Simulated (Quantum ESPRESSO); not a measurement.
# Magnetic state of CaMn2P2 from several starts

Aim: find out which collinear order of CaMn2P2 costs least.

Program: Quantum ESPRESSO 7.5. Level of theory: PBE; plane waves with GBRV 1.5 PBE potentials, no spin-orbit coupling. Results are calculated unless marked as measured.

### Step 1. The structure

The structure is trigonal, space group P-3m1 (No. 164). Conventional cell: a = 3.795 Å, b = 3.795 Å, c = 6.782 Å, α = 90.00°, β = 90.00°, γ = 120.00°. Nearest to Ca lie 6 P at 2.91 Å. Mn has 4 P at 2.27 to 2.30 Å nearest. P has 4 Mn at 2.27 to 2.30 Å and 3 Ca at 2.91 Å nearest. Farther neighbours are not listed.

The cell comes from Materials Project 2023-11-01, a database of computed structures, and need not be the stable phase.

### Step 2. Start 1: ferro ++

The signs are those of the starting moments on the seeded atoms, the atoms that are given a moment.

Input file pw.in:

```
&CONTROL
  calculation = 'scf'
  prefix = 'pwscf'
  outdir = './tmp'
  pseudo_dir = './pseudo'
  disk_io = 'nowf'
/
&SYSTEM
  ibrav = 0
  nat = 5
  ntyp = 3
  ecutwfc = 40
  ecutrho = 280
  nbnd = 38
  occupations = 'smearing'
  smearing = 'fd'
  degauss = 0.00367493
  nspin = 2
  starting_magnetization(1) = 0
  starting_magnetization(2) = 0.2333
  starting_magnetization(3) = 0
/
&ELECTRONS
  conv_thr = 1d-08
  electron_maxstep = 150
  mixing_beta = 0.3
/
ATOMIC_SPECIES
Ca     40.0780 ca_pbe_v1.uspp.F.UPF
Mn     54.9380 mn_pbe_v1.5.uspp.F.UPF
P      30.9738 p_pbe_v1.5.uspp.F.UPF
CELL_PARAMETERS bohr
   7.1706691997    0.0000000000    0.0000000000
  -3.5853345998    6.2099816891    0.0000000000
   0.0000000000    0.0000000000   12.8156388073
ATOMIC_POSITIONS crystal
Ca      0.0000000000    0.0000000000    0.0000000000
Mn      0.3333333300    0.6666666700    0.6166500000
Mn      0.6666666700    0.3333333300    0.3833500000
P       0.6666666700    0.3333333300    0.7180050000
P       0.3333333300    0.6666666700    0.2819950000
K_POINTS automatic
8 8 4 0 0 0
```

Started as:

```
OMP_NUM_THREADS=1 mpirun -n 2 pw.x -nk 2 -in pw.in > pw.out
```

Output:

```text
Program PWSCF v.7.5 starts

     Message from routine setup:
     using ibrav=0 with symmetry is DISCOURAGED, use correct ibrav instead

     K-points division:     npool     =       2
     Subspace diagonalization in iterative solution of the eigenvalue problem:

     G-vector sticks info
     --------------------
     sticks:   dense  smooth     PW     G-vecs:    dense   smooth      PW
     Sum        1003     571    163                44991    19485    3191

     Using Slab Decomposition

     bravais-lattice index     =            0
     lattice parameter (alat)  =       7.1707  a.u.
     unit-cell volume          =     570.6769 (a.u.)^3
     number of atoms/cell      =            5
     number of atomic types    =            3
     number of electrons       =        50.00
     number of Kohn-Sham states=           38
     kinetic-energy cutoff     =      40.0000  Ry
     charge density cutoff     =     280.0000  Ry
     scf convergence threshold =      1.0E-08
     mixing beta               =       0.3000
     number of iterations used =            8  plain     mixing
     Exchange-correlation=  SLA  PW   PBX  PBC
                           (   1   4   3   4   0   0   0)

     celldm(1)=   7.170669  celldm(2)=   0.000000  celldm(3)=   0.000000
     celldm(4)=   0.000000  celldm(5)=   0.000000  celldm(6)=   0.000000

     crystal axes: (cart. coord. in units of alat)
               a(1) = (   1.000000   0.000000   0.000000 )
               a(2) = (  -0.500000   0.866025   0.000000 )
               a(3) = (   0.000000   0.000000   1.787231 )

     reciprocal axes: (cart. coord. in units 2 pi/alat)
               b(1) = (  1.000000  0.577350 -0.000000 )
               b(2) = (  0.000000  1.154701  0.000000 )
               b(3) = (  0.000000 -0.000000  0.559525 )

     PseudoPot. # 1 for Ca read from file:
     ca_pbe_v1.uspp.F.UPF
     Pseudo is Ultrasoft + core correction, Zval = 10.0
     Generated by new atomic code, or converted to UPF format
     Using radial grid of  845 points,  6 beta functions with:
                l(1) =   0
                l(2) =   0
                l(3) =   1
                l(4) =   1
                l(5) =   2
                l(6) =   2
     Q(r) pseudized with  8 coefficients,  rinner =    1.500   1.500   1.500
                                                       1.500   1.500

     PseudoPot. # 2 for Mn read from file:
     mn_pbe_v1.5.uspp.F.UPF
     Pseudo is Ultrasoft + core correction, Zval = 15.0
     Generated by new atomic code, or converted to UPF format
     Using radial grid of  859 points,  6 beta functions with:
                l(1) =   0
                l(2) =   0
                l(3) =   1
                l(4) =   1
                l(5) =   2
                l(6) =   2
     Q(r) pseudized with  8 coefficients,  rinner =    0.950   0.950   0.950
                                                       0.950   0.950

     PseudoPot. # 3 for P  read from file:
     p_pbe_v1.5.uspp.F.UPF
     Pseudo is Ultrasoft + core correction, Zval =  5.0
     Generated by new atomic code, or converted to UPF format
     Using radial grid of  903 points,  6 beta functions with:
                l(1) =   0
                l(2) =   0
                l(3) =   1
                l(4) =   1
                l(5) =   2
                l(6) =   2
     Q(r) pseudized with  8 coefficients,  rinner =    1.300   1.300   1.300
                                                       1.300   1.300

     atomic species   valence    mass     pseudopotential
     Ca               10.00    40.07800     Ca( 1.00)
     Mn               15.00    54.93800     Mn( 1.00)
     P                 5.00    30.97380     P ( 1.00)

     Starting magnetic structure
     atomic species   magnetization
     Ca              0.000
     Mn              0.233
     P               0.000

     12 Sym. Ops., with inversion, found

   Cartesian axes

     site n.     atom                  positions (alat units)
         1        Ca     tau(   1) = (   0.0000000   0.0000000   0.0000000  )
         2        Mn     tau(   2) = (  -0.0000000   0.5773503   1.1020957  )
         3        Mn     tau(   3) = (   0.5000000   0.2886751   0.6851348  )
         4        P      tau(   4) = (   0.5000000   0.2886751   1.2832404  )
         5        P      tau(   5) = (  -0.0000000   0.5773503   0.5039901  )

     number of k points=    35  Fermi-Dirac smearing, width (Ry)=  0.0037
                       cart. coord. in units 2pi/alat
        k(    1) = (   0.0000000   0.0000000   0.0000000), wk =   0.0039062
        k(    2) = (   0.0000000   0.0000000   0.1398812), wk =   0.0078125
        k(    3) = (   0.0000000   0.0000000  -0.2797625), wk =   0.0039062
        k(    4) = (   0.0000000   0.1443376   0.0000000), wk =   0.0234375
        k(    5) = (   0.0000000   0.1443376   0.1398812), wk =   0.0234375
        [... 30 further k-points ...]

     Dense  grid:    44991 G-vectors     FFT dimensions: (  40,  40,  72)

     Smooth grid:    19485 G-vectors     FFT dimensions: (  30,  30,  54)

     Check: negative core charge=   -0.000031
     Generating pointlists ...
     new r_m :   0.3161 (alat units)  2.2669 (a.u.) for type    1
     new r_m :   0.2467 (alat units)  1.7691 (a.u.) for type    2
     new r_m :   0.2467 (alat units)  1.7691 (a.u.) for type    3

     Initial potential from superposition of free atoms

     starting charge      48.9941, renormalised to      50.0000
     Starting wfcs are   44 randomized atomic wfcs

     Self-consistent Calculation

     iteration #  1     ecut=    40.00 Ry     beta= 0.30
     Davidson diagonalization with overlap
     ethr =  1.00E-02,  avg # of iterations =  3.7

     total energy              =    -528.19181387 Ry
     estimated scf accuracy    <       1.75908868 Ry

     total magnetization       =     4.36 Bohr mag/cell
     absolute magnetization    =     4.82 Bohr mag/cell

     iteration #  2     ecut=    40.00 Ry     beta= 0.30
     Davidson diagonalization with overlap
     ethr =  3.52E-03,  avg # of iterations =  2.5

     total energy              =    -528.36052836 Ry
     estimated scf accuracy    <       1.69374877 Ry

     total magnetization       =     4.52 Bohr mag/cell
     absolute magnetization    =     5.11 Bohr mag/cell

     iteration #  3     ecut=    40.00 Ry     beta= 0.30
     Davidson diagonalization with overlap
     ethr =  3.39E-03,  avg # of iterations =  1.1

     total energy              =    -528.59783823 Ry
     estimated scf accuracy    <       0.23801815 Ry

     total magnetization       =     4.59 Bohr mag/cell
     absolute magnetization    =     5.17 Bohr mag/cell

     [... further iterations left out ...]

     iteration # 11     ecut=    40.00 Ry     beta= 0.30
     Davidson diagonalization with overlap
     ethr =  2.48E-08,  avg # of iterations =  1.9

     total energy              =    -528.63447979 Ry
     estimated scf accuracy    <       0.00000172 Ry

     total magnetization       =     3.95 Bohr mag/cell
     absolute magnetization    =     4.49 Bohr mag/cell

     iteration # 12     ecut=    40.00 Ry     beta= 0.30
     Davidson diagonalization with overlap
     ethr =  3.44E-09,  avg # of iterations =  2.8

     total energy              =    -528.63448127 Ry
     estimated scf accuracy    <       0.00000017 Ry

     total magnetization       =     3.95 Bohr mag/cell
     absolute magnetization    =     4.49 Bohr mag/cell

     iteration # 13     ecut=    40.00 Ry     beta= 0.30
     Davidson diagonalization with overlap
     ethr =  3.37E-10,  avg # of iterations =  2.7

     total energy              =    -528.63448138 Ry
     estimated scf accuracy    <       0.00000007 Ry

     total magnetization       =     3.95 Bohr mag/cell
     absolute magnetization    =     4.49 Bohr mag/cell

     iteration # 14     ecut=    40.00 Ry     beta= 0.30
     Davidson diagonalization with overlap
     ethr =  1.40E-10,  avg # of iterations =  2.5

     Magnetic moment per site  (integrated on atomic sphere of radius R)
     atom   1 (R=0.316)  charge=  8.3556  magn= -0.0015
     atom   2 (R=0.247)  charge= 12.8532  magn=  1.9008
     atom   3 (R=0.247)  charge= 12.8532  magn=  1.9008
     atom   4 (R=0.247)  charge=  2.6927  magn= -0.0810
     atom   5 (R=0.247)  charge=  2.6927  magn= -0.0810

     End of self-consistent calculation

     [... lines left out ...]
     the Fermi energy is    11.0308 ev

!    total energy              =    -528.63448149 Ry
     estimated scf accuracy    <          9.8E-09 Ry
     smearing contrib. (-TS)   =      -0.00209369 Ry
     internal energy E=F+TS    =    -528.63238779 Ry

     The total energy is F=E-TS. E is the sum of the following terms:
     one-electron contribution =    -340.10059388 Ry
     hartree contribution      =     188.77950805 Ry
     xc contribution           =     -77.14019433 Ry
     ewald contribution        =    -300.17110763 Ry

     total magnetization       =     3.94 Bohr mag/cell
     absolute magnetization    =     4.48 Bohr mag/cell

     convergence has been achieved in  14 iterations

=------------------------------------------------------------------------------=
   JOB DONE.
=------------------------------------------------------------------------------=
```

Wall time 56 s (2 MPI ranks of AMD EPYC 9R45, shared host); peak memory 0.41 GiB; 1.8 min of CPU time.

Spin moment in the atom's sphere by atom:

```tsv
atom	spin moment in the atom's sphere (μB)
Ca1	0.00
Mn2	1.90
Mn3	1.90
P4	-0.08
P5	-0.08
```

Read from the output:

| Quantity | Value |
| --- | --- |
| smearing term TS | 0.02849 eV |
| magnetization | 3.944 μB |
| absolute magnetization | 4.483 μB |
| final state | ferromagnetic |

### Step 3. Run 2, typed as antiferro +−

Changes to pw.in since step 2:

```diff
@@ -10,6 +10,6 @@
   nat = 5
-  ntyp = 3
+  ntyp = 4
   ecutwfc = 40
   ecutrho = 280
-  nbnd = 38
+  nbnd = 34
   occupations = 'smearing'
@@ -20,3 +20,4 @@
   starting_magnetization(2) = 0.2333
-  starting_magnetization(3) = 0
+  starting_magnetization(3) = -0.2333
+  starting_magnetization(4) = 0
 /
@@ -29,3 +30,4 @@
 Ca     40.0780 ca_pbe_v1.uspp.F.UPF
-Mn     54.9380 mn_pbe_v1.5.uspp.F.UPF
+Mn1    54.9380 mn_pbe_v1.5.uspp.F.UPF
+Mn2    54.9380 mn_pbe_v1.5.uspp.F.UPF
 P      30.9738 p_pbe_v1.5.uspp.F.UPF
@@ -37,4 +39,4 @@
 Ca      0.0000000000    0.0000000000    0.0000000000
-Mn      0.3333333300    0.6666666700    0.6166500000
-Mn      0.6666666700    0.3333333300    0.3833500000
+Mn1     0.3333333300    0.6666666700    0.6166500000
+Mn2     0.6666666700    0.3333333300    0.3833500000
 P       0.6666666700    0.3333333300    0.7180050000
```

Output:

```text
[banner, memory and clock lines left out]
Program PWSCF v.7.5 starts

     Message from routine setup:
     using ibrav=0 with symmetry is DISCOURAGED, use correct ibrav instead

     bravais-lattice index     =            0
     lattice parameter (alat)  =       7.1707  a.u.
     unit-cell volume          =     570.6769 (a.u.)^3
     number of atoms/cell      =            5
     number of atomic types    =            4
     number of electrons       =        50.00
     number of Kohn-Sham states=           34
     kinetic-energy cutoff     =      40.0000  Ry
     charge density cutoff     =     280.0000  Ry
     scf convergence threshold =      1.0E-08
     mixing beta               =       0.3000
     number of iterations used =            8  plain     mixing
     Exchange-correlation=  SLA  PW   PBX  PBC
                           (   1   4   3   4   0   0   0)

     celldm(1)=   7.170669  celldm(2)=   0.000000  celldm(3)=   0.000000
     celldm(4)=   0.000000  celldm(5)=   0.000000  celldm(6)=   0.000000

     crystal axes: (cart. coord. in units of alat)
               a(1) = (   1.000000   0.000000   0.000000 )
               a(2) = (  -0.500000   0.866025   0.000000 )
               a(3) = (   0.000000   0.000000   1.787231 )

     reciprocal axes: (cart. coord. in units 2 pi/alat)
               b(1) = (  1.000000  0.577350 -0.000000 )
               b(2) = (  0.000000  1.154701  0.000000 )
               b(3) = (  0.000000 -0.000000  0.559525 )

     PseudoPot. # 1 for Ca read from file:
     ca_pbe_v1.uspp.F.UPF
     Pseudo is Ultrasoft + core correction, Zval = 10.0

     PseudoPot. # 2 for Mn read from file:
     mn_pbe_v1.5.uspp.F.UPF
     Pseudo is Ultrasoft + core correction, Zval = 15.0

     PseudoPot. # 3 for Mn read from file:
     mn_pbe_v1.5.uspp.F.UPF
     Pseudo is Ultrasoft + core correction, Zval = 15.0

     PseudoPot. # 4 for P  read from file:
     p_pbe_v1.5.uspp.F.UPF
     Pseudo is Ultrasoft + core correction, Zval =  5.0

     atomic species   valence    mass     pseudopotential
     Ca               10.00    40.07800     Ca( 1.00)
     Mn1              15.00    54.93800     Mn( 1.00)
     Mn2              15.00    54.93800     Mn( 1.00)
     P                 5.00    30.97380     P ( 1.00)

     Starting magnetic structure
     atomic species   magnetization
     Ca              0.000
     Mn1             0.233
     Mn2            -0.233
     P               0.000

      6 Sym. Ops. (no inversion) found

   Cartesian axes

     site n.     atom                  positions (alat units)
         1        Ca     tau(   1) = (   0.0000000   0.0000000   0.0000000  )
         2        Mn1    tau(   2) = (  -0.0000000   0.5773503   1.1020957  )
         3        Mn2    tau(   3) = (   0.5000000   0.2886751   0.6851348  )
         4        P      tau(   4) = (   0.5000000   0.2886751   1.2832404  )
         5        P      tau(   5) = (  -0.0000000   0.5773503   0.5039901  )

     number of k points=    35  Fermi-Dirac smearing, width (Ry)=  0.0037
                       cart. coord. in units 2pi/alat
        k(    1) = (   0.0000000   0.0000000   0.0000000), wk =   0.0039062
        k(    2) = (   0.0000000   0.0000000   0.1398812), wk =   0.0078125
        k(    3) = (   0.0000000   0.0000000  -0.2797625), wk =   0.0039062
        k(    4) = (   0.0000000   0.1443376   0.0000000), wk =   0.0234375
        k(    5) = (   0.0000000   0.1443376   0.1398812), wk =   0.0234375
        [... 30 further k-points ...]

     Dense  grid:    44991 G-vectors     FFT dimensions: (  40,  40,  72)

     Smooth grid:    19485 G-vectors     FFT dimensions: (  30,  30,  54)

     Check: negative core charge=   -0.000031
     Generating pointlists ...
     new r_m :   0.3161 (alat units)  2.2669 (a.u.) for type    1
     new r_m :   0.2467 (alat units)  1.7691 (a.u.) for type    2
     new r_m :   0.2467 (alat units)  1.7691 (a.u.) for type    3
     new r_m :   0.2467 (alat units)  1.7691 (a.u.) for type    4

     Initial potential from superposition of free atoms

     starting charge      48.9941, renormalised to      50.0000
     Starting wfcs are   44 randomized atomic wfcs

     Self-consistent Calculation

     iteration #  1     ecut=    40.00 Ry     beta= 0.30
     Davidson diagonalization with overlap
     ethr =  1.00E-02,  avg # of iterations =  2.8

     total energy              =    -528.31638601 Ry
     estimated scf accuracy    <       1.44932440 Ry

     total magnetization       =     0.01 Bohr mag/cell
     absolute magnetization    =     5.84 Bohr mag/cell

     iteration #  2     ecut=    40.00 Ry     beta= 0.30
     Davidson diagonalization with overlap
     ethr =  2.90E-03,  avg # of iterations =  2.4

     total energy              =    -528.46252594 Ry
     estimated scf accuracy    <       0.95831462 Ry

     total magnetization       =     0.00 Bohr mag/cell
     absolute magnetization    =     5.57 Bohr mag/cell

     [... further iterations left out ...]

     iteration # 17     ecut=    40.00 Ry     beta= 0.30
     Davidson diagonalization with overlap
     ethr =  3.97E-11,  avg # of iterations =  1.4

     total energy              =    -528.63673194 Ry
     estimated scf accuracy    <       0.00000001 Ry

     total magnetization       =     0.00 Bohr mag/cell
     absolute magnetization    =     5.73 Bohr mag/cell

     iteration # 18     ecut=    40.00 Ry     beta= 0.30
     Davidson diagonalization with overlap
     ethr =  2.04E-11,  avg # of iterations =  2.0

     Magnetic moment per site  (integrated on atomic sphere of radius R)
     atom   1 (R=0.316)  charge=  8.3511  magn= -0.0000
     atom   2 (R=0.247)  charge= 12.8468  magn=  2.4193
     atom   3 (R=0.247)  charge= 12.8468  magn= -2.4193
     atom   4 (R=0.247)  charge=  2.7129  magn= -0.0231
     atom   5 (R=0.247)  charge=  2.7129  magn=  0.0231

     End of self-consistent calculation

     [... lines left out ...]
     the Fermi energy is    11.1476 ev

!    total energy              =    -528.63673194 Ry
     estimated scf accuracy    <          1.8E-09 Ry
     smearing contrib. (-TS)   =      -0.00247595 Ry
     internal energy E=F+TS    =    -528.63425599 Ry

     The total energy is F=E-TS. E is the sum of the following terms:
     one-electron contribution =    -339.99121762 Ry
     hartree contribution      =     188.80218346 Ry
     xc contribution           =     -77.27411420 Ry
     ewald contribution        =    -300.17110763 Ry

     total magnetization       =     0.00 Bohr mag/cell
     absolute magnetization    =     5.73 Bohr mag/cell

     convergence has been achieved in  18 iterations
```

It took 73 s on 2 MPI ranks; peak memory 0.41 GiB; 2.3 min of CPU time.

Spin moment in the atom's sphere by atom:

```tsv
atom	spin moment in the atom's sphere (μB)
Ca1	0.00
Mn2	2.42
Mn3	-2.42
P4	-0.02
P5	0.02
```

Numbers from this step:

| Property | Result |
| --- | --- |
| smearing term TS | 0.03369 eV |
| magnetization | 0 μB |
| absolute magnetization | 5.734 μB |
| final state | antiferromagnetic |

### Step 4. Run 3, typed as no spin polarisation

Input file pw.in:

```
&CONTROL
  calculation = 'scf'
  prefix = 'pwscf'
  outdir = './tmp'
  pseudo_dir = './pseudo'
  disk_io = 'nowf'
/
&SYSTEM
  ibrav = 0
  nat = 5
  ntyp = 3
  ecutwfc = 40
  ecutrho = 280
  nbnd = 34
  occupations = 'smearing'
  smearing = 'fd'
  degauss = 0.00367493
/
&ELECTRONS
  conv_thr = 1d-08
  electron_maxstep = 150
  mixing_beta = 0.3
/
ATOMIC_SPECIES
Ca     40.0780 ca_pbe_v1.uspp.F.UPF
Mn     54.9380 mn_pbe_v1.5.uspp.F.UPF
P      30.9738 p_pbe_v1.5.uspp.F.UPF
CELL_PARAMETERS bohr
   7.1706691997    0.0000000000    0.0000000000
  -3.5853345998    6.2099816891    0.0000000000
   0.0000000000    0.0000000000   12.8156388073
ATOMIC_POSITIONS crystal
Ca      0.0000000000    0.0000000000    0.0000000000
Mn      0.3333333300    0.6666666700    0.6166500000
Mn      0.6666666700    0.3333333300    0.3833500000
P       0.6666666700    0.3333333300    0.7180050000
P       0.3333333300    0.6666666700    0.2819950000
K_POINTS automatic
8 8 4 0 0 0
```

Output:

```text
     [... lines left out ...]
Program PWSCF v.7.5 starts
     [... lines left out ...]
     number of atoms/cell      =            5
     [... lines left out ...]
     number of electrons       =        50.00
     number of Kohn-Sham states=           34
     kinetic-energy cutoff     =      40.0000  Ry
     charge density cutoff     =     280.0000  Ry
     scf convergence threshold =      1.0E-08
     [... lines left out ...]
     12 Sym. Ops., with inversion, found
     [... lines left out ...]
     number of k points=    35  Fermi-Dirac smearing, width (Ry)=  0.0037
     [... lines left out ...]
     iteration # 13     ecut=    40.00 Ry     beta= 0.30
     [... lines left out ...]
     the Fermi energy is    10.9177 ev
!    total energy              =    -528.60423026 Ry
     estimated scf accuracy    <          7.9E-10 Ry
     smearing contrib. (-TS)   =      -0.00478617 Ry
     [... lines left out ...]
     convergence has been achieved in  13 iterations
```

It took 30 s on 2 MPI ranks; peak memory 0.22 GiB; 57 s of CPU time.

This step gave:

- smearing term TS: 0.06512 eV
- final state: non-magnetic (no spin polarisation)

(Continued in part 2 of 2.)

[Logs and program files are shortened in this print: banners, set-up blocks, solver, clock and traceback lines can be left out without a mark of their own.]

[Logs are printed without paths, hosts, clocks, repeated set-up lines and the standing remarks that a program may print on its own settings, such as how far it seeks lower states.]

[Hosts, paths, dates, database ids (printed as entryN), source tags and the programs' standing remarks are cut or masked in the printed files.]

[Where a cell is said to come from a database of computed structures, the database is the Materials Project.]
